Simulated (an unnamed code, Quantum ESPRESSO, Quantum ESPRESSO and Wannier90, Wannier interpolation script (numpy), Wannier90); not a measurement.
## ZrTi: spin Hall conductivity from Wannier functions

How well does ZrTi turn a charge current into a spin current?

Method: PBE, plane waves, spinors with spin–orbit coupling; Wannier interpolation, in Quantum ESPRESSO and Wannier90.

## 1. The starting structure

It takes space group P-6m2 (No. 187, hexagonal). Conventional cell: a = 3.109 Å, b = 3.109 Å, c = 4.920 Å, α = 90.00°, β = 90.00°, γ = 120.00°. Zr has 6 Ti at 3.05 Å and 6 Zr at 3.11 Å nearest. Ti has 6 Zr at 3.05 Å and 6 Ti at 3.11 Å nearest. Farther neighbours are not listed.

The cell is taken from the Materials Project. The cell comes from a database of computed structures and need not be a phase that has been made.

## 2. SCF on spinors

A spin Hall current needs spin–orbit coupling here, so the states are spinors from the start. The run fixes the density and the energy scale for the windows of the Wannier step.

scf.in reads:

```
&control
  calculation = 'scf', prefix = 'w', outdir = './tmp', pseudo_dir = './pseudo'
/
&system
  ibrav = 0, nat = 2, ntyp = 2
  ecutwfc = 71
  occupations = 'smearing', smearing = 'fd', degauss = 0.003675
  nbnd = 55
  noncolin = .true., lspinorb = .true.
/
&electrons
  conv_thr = 1e-09, mixing_beta = 0.4, mixing_mode = 'plain', electron_maxstep = 100
/
CELL_PARAMETERS angstrom
 3.10899419 0.00000000 0.00000000
 -1.55449709 2.69246795 0.00000000
 0.00000000 0.00000000 4.92046700
ATOMIC_SPECIES
 Zr 1.0 Zr.upf
 Ti 1.0 Ti.upf
ATOMIC_POSITIONS crystal
 Zr 0.00000000 0.00000000 0.00000000
 Ti 0.33333333 0.66666667 0.50000000
K_POINTS automatic
 8 8 4 0 0 0
```

Launch:

```console
OMP_NUM_THREADS=1 mpirun -n 2 pw.x -nk 2 -in scf.in > scf.out
```

Log:

```text
[excerpt: banner, timings and solver notes left out]
Program PWSCF v.7.5 starts
     bravais-lattice index     =            0
     lattice parameter (alat)  =       5.8751  a.u.
     unit-cell volume          =     277.9543 (a.u.)^3
     number of atoms/cell      =            2
     number of atomic types    =            2
     number of electrons       =        24.00
     number of Kohn-Sham states=           55
     kinetic-energy cutoff     =      71.0000  Ry
     charge density cutoff     =     284.0000  Ry
     scf convergence threshold =      1.0E-09
     mixing beta               =       0.4000
     number of iterations used =            8  plain     mixing
     Exchange-correlation= PBE
                           (   1   4   3   4   0   0   0)
     Non magnetic calculation with spin-orbit
     celldm(1)=   5.875148  celldm(2)=   0.000000  celldm(3)=   0.000000
     celldm(4)=   0.000000  celldm(5)=   0.000000  celldm(6)=   0.000000
     crystal axes: (cart. coord. in units of alat)
               a(1) = (   1.000000   0.000000   0.000000 )
               a(2) = (  -0.500000   0.866025   0.000000 )
               a(3) = (   0.000000   0.000000   1.582656 )
     reciprocal axes: (cart. coord. in units 2 pi/alat)
               b(1) = (  1.000000  0.577350 -0.000000 )
               b(2) = (  0.000000  1.154701  0.000000 )
               b(3) = (  0.000000 -0.000000  0.631849 )
     PseudoPot. # 1 for Zr read from file:
     ./pseudo/Zr.upf
     Pseudo is Norm-conserving + core correction, Zval = 12.0
     Generated using ONCVPSP code by D. R. Hamann
     PseudoPot. # 2 for Ti read from file:
     ./pseudo/Ti.upf
     Pseudo is Norm-conserving + core correction, Zval = 12.0
     Generated using ONCVPSP code by D. R. Hamann
     atomic species   valence    mass     pseudopotential
     Zr               12.00     1.00000     Zr( 1.00)
     Ti               12.00     1.00000     Ti( 1.00)
     12 Sym. Ops. (no inversion) found
   Cartesian axes
     site n.     atom                  positions (alat units)
         1        Zr     tau(   1) = (   0.0000000   0.0000000   0.0000000  )
         2        Ti     tau(   2) = (  -0.0000000   0.5773503   0.7913278  )
     number of k points=    30  Fermi-Dirac smearing, width (Ry)=  0.0037
                       cart. coord. in units 2pi/alat
        k(    1) = (   0.0000000   0.0000000   0.0000000), wk =   0.0039062
        k(    2) = (   0.0000000   0.0000000   0.1579624), wk =   0.0078125
[... cut ...]
   -19.4393 -19.4392 -14.2791 -14.2725 -12.6527 -12.6434 -12.4149 -12.4132
    11.7271  11.7371  11.9412  11.9638  12.1392  12.1534  12.5880  12.5994
    13.6509  13.6806  14.0003  14.0092  15.0997  15.1177  16.7115  16.7273
    17.0803  17.1038  17.3388  17.3527  19.3341  19.3553  20.3334  20.3560
    20.6814  20.6823  24.5420  24.5803  24.7833  24.7857  25.9778  26.0004
    26.6096  26.6370  27.1469  27.1794  27.9232  27.9688  34.2121
          k = 0.2500 0.5774 0.1580 (  2824 PWs)   bands (ev):
   -43.3728 -43.3728 -34.8070 -34.8069 -20.1177 -20.1153 -19.4841 -19.4820
   -19.4410 -19.4401 -14.2738 -14.2711 -12.6463 -12.6440 -12.4115 -12.4103
    11.5920  11.6065  12.1700  12.1847  12.4309  12.4380  12.5137  12.5491
    13.5823  13.6244  13.8160  13.8548  15.1224  15.1313  16.3248  16.3394
    16.7311  16.7382  17.4125  17.4299  19.5996  19.6183  20.4203  20.4507
    21.5542  21.5712  23.1748  23.1934  23.9584  24.0083  25.6555  25.6748
    27.5853  27.6232  28.2204  28.2807  29.5139  29.5322  33.1601
          k = 0.2500 0.5774-0.3159 (  2814 PWs)   bands (ev):
   -43.3727 -43.3727 -34.8068 -34.8068 -20.1198 -20.1159 -19.4862 -19.4843
   -19.4428 -19.4409 -14.2721 -14.2662 -12.6453 -12.6393 -12.4077 -12.4076
    11.5567  11.5652  12.1073  12.1418  12.6547  12.6667  12.9955  13.0144
    13.3628  13.3702  13.5767  13.6132  15.3633  15.4030  15.4122  15.4542
    16.6487  16.6599  17.8608  17.8653  18.9498  18.9563  21.5496  21.5657
    22.0091  22.0128  22.7149  22.7286  23.8246  23.8555  24.2802  24.3102
    28.3271  28.3321  29.3625  29.3643  31.0576  31.0693  32.2746
     the Fermi energy is    13.6156 ev
!    total energy              =    -219.92848539 Ry
     estimated scf accuracy    <          2.6E-10 Ry
     smearing contrib. (-TS)   =      -0.00121380 Ry
     internal energy E=F+TS    =    -219.92727158 Ry
     The total energy is F=E-TS. E is the sum of the following terms:
     one-electron contribution =     -60.91999411 Ry
     hartree contribution      =      39.02241672 Ry
     xc contribution           =     -37.46993127 Ry
     ewald contribution        =    -160.55976292 Ry
     convergence has been achieved in  10 iterations
     XML data file, charge density, pseudopotentials, collected wavefunctions
     Called by init_run:
     Called by electrons:
     Called by c_bands:
     Called by *egterg:
     Called by h_psi:
                                        0.00s GPU  (     536 calls)
     General routines
     Parallel routines
=------------------------------------------------------------------------------=
   JOB DONE.
=------------------------------------------------------------------------------=
=------------------------------------------------------------------------------=
   JOB DONE.
=------------------------------------------------------------------------------=
```

Wall time 1.9 min (2 MPI ranks of Arm Neoverse N1, shared host).

Numbers from this step:

| Property | Result |
| --- | --- |
| Fermi energy | 13.62 eV |

The run, held to time reversal, converged; its Fermi energy lies at 13.62 eV on this program's zero.

## 3. Reference path

A path that lies mostly off the mesh serves as the test of the interpolation.

bands.in reads:

```
&control
  calculation = 'bands', prefix = 'w', outdir = './tmp', pseudo_dir = './pseudo', verbosity = 'low'
/
&system
  ibrav = 0, nat = 2, ntyp = 2
  ecutwfc = 71
  occupations = 'smearing', smearing = 'fd', degauss = 0.003675
  nbnd = 55
  noncolin = .true., lspinorb = .true.
/
&electrons
  conv_thr = 1e-09, mixing_beta = 0.4, mixing_mode = 'plain', electron_maxstep = 100, diago_full_acc = .true.
/
CELL_PARAMETERS angstrom
 3.10899419 0.00000000 0.00000000
 -1.55449709 2.69246795 0.00000000
 0.00000000 0.00000000 4.92046700
ATOMIC_SPECIES
 Zr 1.0 Zr.upf
 Ti 1.0 Ti.upf
ATOMIC_POSITIONS crystal
 Zr 0.00000000 0.00000000 0.00000000
 Ti 0.33333333 0.66666667 0.50000000
K_POINTS crystal_b
6
 0.00000000 0.00000000 0.00000000 10
 0.50000000 0.00000000 0.00000000 10
 0.33333333 0.33333333 0.00000000 10
 0.00000000 0.00000000 0.00000000 10
 0.00000000 0.00000000 0.50000000 10
 0.50000000 0.00000000 0.50000000 10
```

Launch:

```console
OMP_NUM_THREADS=1 mpirun -n 2 pw.x -nk 2 -in bands.in > bands.out
```

Log:

```text
[excerpt: banner, timings and solver notes left out]
[banner, memory and clock lines left out]
     bravais-lattice index     =            0
     lattice parameter (alat)  =       5.8751  a.u.
     unit-cell volume          =     277.9543 (a.u.)^3
     number of atoms/cell      =            2
     number of atomic types    =            2
     number of electrons       =        24.00
     number of Kohn-Sham states=           55
     kinetic-energy cutoff     =      71.0000  Ry
     charge density cutoff     =     284.0000  Ry
     Exchange-correlation= PBE
[...]
-43.3766 -43.3766 -34.8209 -34.8209 -20.1168 -20.1168 -19.5114 -19.5114
   -19.3854 -19.3854 -14.2738 -14.2738 -12.6720 -12.6720 -12.2492 -12.2492
    10.7493  10.7493  10.9169  10.9169  12.6554  12.6554  12.8336  12.8336
    14.5801  14.5801  14.9764  14.9764  15.5759  15.5759  16.0535  16.0535
    16.5258  16.5258  17.2065  17.2065  18.3871  18.3871  19.4546  19.4546
    21.9130  21.9130  23.4840  23.4840  26.1196  26.1196  26.3682  26.3682
    27.0976  27.0976  27.5270  27.5270  31.0086  31.0086  31.0796
     XML data file, pseudopotentials, collected wavefunctions
                                        0.00s GPU  (    1342 calls)
                                        0.00s GPU  (    1342 calls)
```

Wall time 2.3 min (2 MPI ranks).

## 4. Non-self-consistent run

This interface needs every point of a uniform mesh, without symmetry, and many empty states for the outer window.

nscf.in reads:

```
&control
  calculation = 'nscf', prefix = 'w', outdir = './tmp', pseudo_dir = './pseudo', verbosity = 'low'
/
&system
  ibrav = 0, nat = 2, ntyp = 2
  ecutwfc = 71
  occupations = 'smearing', smearing = 'fd', degauss = 0.003675
  nbnd = 90
  noncolin = .true., lspinorb = .true.
  nosym = .true., noinv = .true.
/
&electrons
  conv_thr = 1e-09, mixing_beta = 0.4, mixing_mode = 'plain', electron_maxstep = 100, diago_full_acc = .true.
/
CELL_PARAMETERS angstrom
 3.10899419 0.00000000 0.00000000
 -1.55449709 2.69246795 0.00000000
 0.00000000 0.00000000 4.92046700
ATOMIC_SPECIES
 Zr 1.0 Zr.upf
 Ti 1.0 Ti.upf
ATOMIC_POSITIONS crystal
 Zr 0.00000000 0.00000000 0.00000000
 Ti 0.33333333 0.66666667 0.50000000
K_POINTS crystal
75
 0.0000000000 0.0000000000 0.0000000000 0.01333333
 0.0000000000 0.0000000000 0.3333333333 0.01333333
 0.0000000000 0.0000000000 0.6666666667 0.01333333
 ... (the rest of the uniform mesh)
```

Launch:

```console
OMP_NUM_THREADS=1 mpirun -n 2 pw.x -nk 2 -in nscf.in > nscf.out
```

Log:

```text
[excerpt: banner, timings and solver notes left out]
[banner, memory and clock lines left out]
     bravais-lattice index     =            0
     lattice parameter (alat)  =       5.8751  a.u.
     unit-cell volume          =     277.9543 (a.u.)^3
     number of atoms/cell      =            2
     number of atomic types    =            2
     number of electrons       =        24.00
     number of Kohn-Sham states=           90
     kinetic-energy cutoff     =      71.0000  Ry
     charge density cutoff     =     284.0000  Ry
[...]
33.5942  33.6348  34.2991  34.3387  35.6171  35.6674  37.2395  37.2827
    38.6805  38.7533  38.9647  39.0035  40.5238  40.5276  41.0998  41.1106
    42.4770  42.4987  44.0366  44.0443  44.8418  44.8701  45.4117  45.4276
    45.8185  45.8260  47.8453  47.8586  49.2941  49.3309  50.5831  50.5848
    50.9170  50.9828
     the Fermi energy is    13.5078 ev
     (compare with:    13.6156 eV, computed in scf)
     XML data file, pseudopotentials, collected wavefunctions
                                        0.00s GPU  (    1398 calls)
                                        0.00s GPU  (    1398 calls)
```

It took 6.4 min on 2 MPI ranks; 13 min of CPU time.

## 5. Overlaps, projections and spin matrices

Overlaps between neighbouring points give spreads and the position operator; the spin matrices serve the spin current.

pw2wan.in reads:

```
&inputpp
  outdir = './tmp', prefix = 'w', seedname = 'w'
  write_mmn = .true., write_amn = .true., write_spn = .true., spn_formatted = .true.
/
```

Launch:

```console
OMP_NUM_THREADS=1 mpirun -n 2 pw2wannier90.x -in pw2wan.in > pw2wannier90.out
```

Log:

```text
[excerpt: banner, timings and solver notes left out]
[banner, memory and clock lines left out]
     Reading nscf_save data
     ./tmp/w.save/
     IMPORTANT: XC functional enforced from input :
     Exchange-correlation= PBE
                           (   1   4   3   4   0   0   0)
     Any further DFT definition will be discarded
     Please, verify this is what you really want
     Reading collected, re-writing distributed wavefunctions
      Spin CASE ( non-collinear )
  Wannier mode is: standalone
  -----------------
  *** Reading nnkp
  -----------------
[...]
0.000000    0.000000    0.000000  1  1  1    1.000000
[... cut ...]
  *** Compute  A projections
  Number of local k points =       75
  AMN calculated
  ---------------
  *** Compute  M
  ---------------
  Number of local k points =       75
  MMN calculated
  ------------------
  *** Compute  Spin
  ------------------
  Number of local k points =       75
  SPIN calculated
  *** Orbital terms are not computed
  *** SHC terms are not computed
  ----------------
  *** Write bands
  ----------------
  *** Plot info is not printed
  *** Parity info is not printed
  ------------
  *** Stop pp
  ------------
     Internal routines:
     Internal routines:
```

Run time: 90 s. Hardware: 2 MPI ranks.

## 6. Wannier90

The subspace is chosen for smoothness across the zone with the frozen states kept; with no localisation steps the functions are the projections of the trial orbitals on that subspace.

w.win reads:

```
num_wann = 36
num_bands = 74
exclude_bands = 1-16
dis_win_max = 49.22
dis_froz_max = 16.62
dis_num_iter = 100
dis_conv_tol = 1e-7
dis_mix_ratio = 0.8
num_iter = 0
conv_tol = 1e-6
conv_window = 4
num_print_cycles = 50
guiding_centres = true
spinors = true
spn_formatted = true
write_u_matrices = true
begin projections
f=0.000000,0.000000,0.000000:s;p;d
f=0.333333,0.666667,0.500000:s;p;d
end projections
begin unit_cell_cart
ang
 3.10899419 0.00000000 0.00000000
 -1.55449709 2.69246795 0.00000000
 0.00000000 0.00000000 4.92046700
end unit_cell_cart
begin atoms_frac
Zr 0.00000000 0.00000000 0.00000000
Ti 0.33333333 0.66666667 0.50000000
end atoms_frac
mp_grid = 5 5 3
begin kpoints
 0.0000000000 0.0000000000 0.0000000000
 0.0000000000 0.0000000000 0.3333333333
 0.0000000000 0.0000000000 0.6666666667
 ... (the rest of the uniform mesh)
end kpoints
```

Launch:

```console
OMP_NUM_THREADS=1 mpirun -n 2 wannier90.x w > wannier90.out
```

Log:

```text
[excerpt: banners, tables of k-points and intermediate centres left out]
                                    SYSTEM
                                    ------
                              Lattice Vectors (Ang)
                    a_1     3.108994   0.000000   0.000000
                    a_2    -1.554497   2.692468   0.000000
                    a_3     0.000000   0.000000   4.920467
                   Unit Cell Volume:      41.18858  (Ang^3)
                        Reciprocal-Space Vectors (Ang^-1)
                    b_1     2.020970   1.166808  -0.000000
                    b_2     0.000000   2.333616   0.000000
                    b_3     0.000000  -0.000000   1.276949
 *----------------------------------------------------------------------------*
 |   Site       Fractional Coordinate          Cartesian Coordinate (Ang)     |
 +----------------------------------------------------------------------------+
 | zr   1   0.00000   0.00000   0.00000   |    0.00000   0.00000   0.00000    |
 | ti   1   0.33333   0.66667   0.50000   |   -0.00000   1.79498   2.46023    |
 *----------------------------------------------------------------------------*
                                ------------
                                K-POINT GRID
[... cut ...]
  WF centre and spread   18  (  0.000000,  0.000863, -0.000000 )     1.27446730
  WF centre and spread   19  (  0.000007,  1.794974,  2.460234 )     2.03007779
  WF centre and spread   20  (  0.000007,  1.794974,  2.460234 )     2.03007779
  WF centre and spread   21  (  0.000003,  1.794977,  2.460233 )     2.18953109
  WF centre and spread   22  (  0.000003,  1.794977,  2.460234 )     2.18953109
  WF centre and spread   23  ( -0.000016,  1.681915,  2.460234 )     2.13123831
  WF centre and spread   24  ( -0.000016,  1.681915,  2.460233 )     2.13123831
  WF centre and spread   25  ( -0.000006,  1.915303,  2.460234 )     2.13217550
  WF centre and spread   26  ( -0.000006,  1.915303,  2.460234 )     2.13217550
  WF centre and spread   27  (  0.000001,  1.794978,  2.460234 )     0.82558637
  WF centre and spread   28  (  0.000001,  1.794978,  2.460234 )     0.82558637
  WF centre and spread   29  (  0.000006,  1.777244,  2.460234 )     0.81734614
  WF centre and spread   30  (  0.000006,  1.777244,  2.460234 )     0.81734614
  WF centre and spread   31  ( -0.000001,  1.812959,  2.460234 )     0.81734556
  WF centre and spread   32  ( -0.000001,  1.812959,  2.460234 )     0.81734556
  WF centre and spread   33  (  0.000005,  1.790589,  2.460234 )     0.84560200
  WF centre and spread   34  (  0.000005,  1.790589,  2.460234 )     0.84560200
  WF centre and spread   35  (  0.000007,  1.799344,  2.460234 )     0.84560338
  WF centre and spread   36  (  0.000007,  1.799344,  2.460234 )     0.84560338
  Sum of centres and spreads (  0.000012, 32.328066, 44.284203 )    60.04923892
         Spreads (Ang^2)       Omega I      =    35.214175101
        ================       Omega D      =     0.053156642
                               Omega OD     =    24.781907176
    Final Spread (Ang^2)       Omega Total  =    60.049238919
 Writing checkpoint file w.chk... done
 *---------------------------------------------------------------------------*
 |                               PLOTTING                                    |
 *---------------------------------------------------------------------------*
 *===========================================================================*
 *===========================================================================*
 All done: wannier90 exiting
```

Wannier90's subspace iteration was stopped at its cap, which is common practice; the check of the interpolation is the first test of the model.

Numbers from this step:

```yaml
gauge_invariant_spread: 35.21 Å²
diagonal_spread: 0.05316 Å²
off_diagonal_spread: 24.78 Å²
total_spread: 60.05 Å²
```

(Part 1 of 3 ends here.)

[Logs and program files are shortened in this print: banners, set-up blocks, solver, clock and traceback lines can be left out without a mark of their own.]

[Logs are printed without paths, hosts, clocks, repeated set-up lines and the standing remarks that a program may print on its own settings, such as how far it seeks lower states.]

[Hosts, paths, dates, database ids (printed as entryN), source tags and the programs' standing remarks are cut or masked in the printed files.]

[Where a cell is said to come from a database of computed structures, the database is the Materials Project.]

[Lattice constants of own cells that a recipe calls measured were typed without a cited source.]
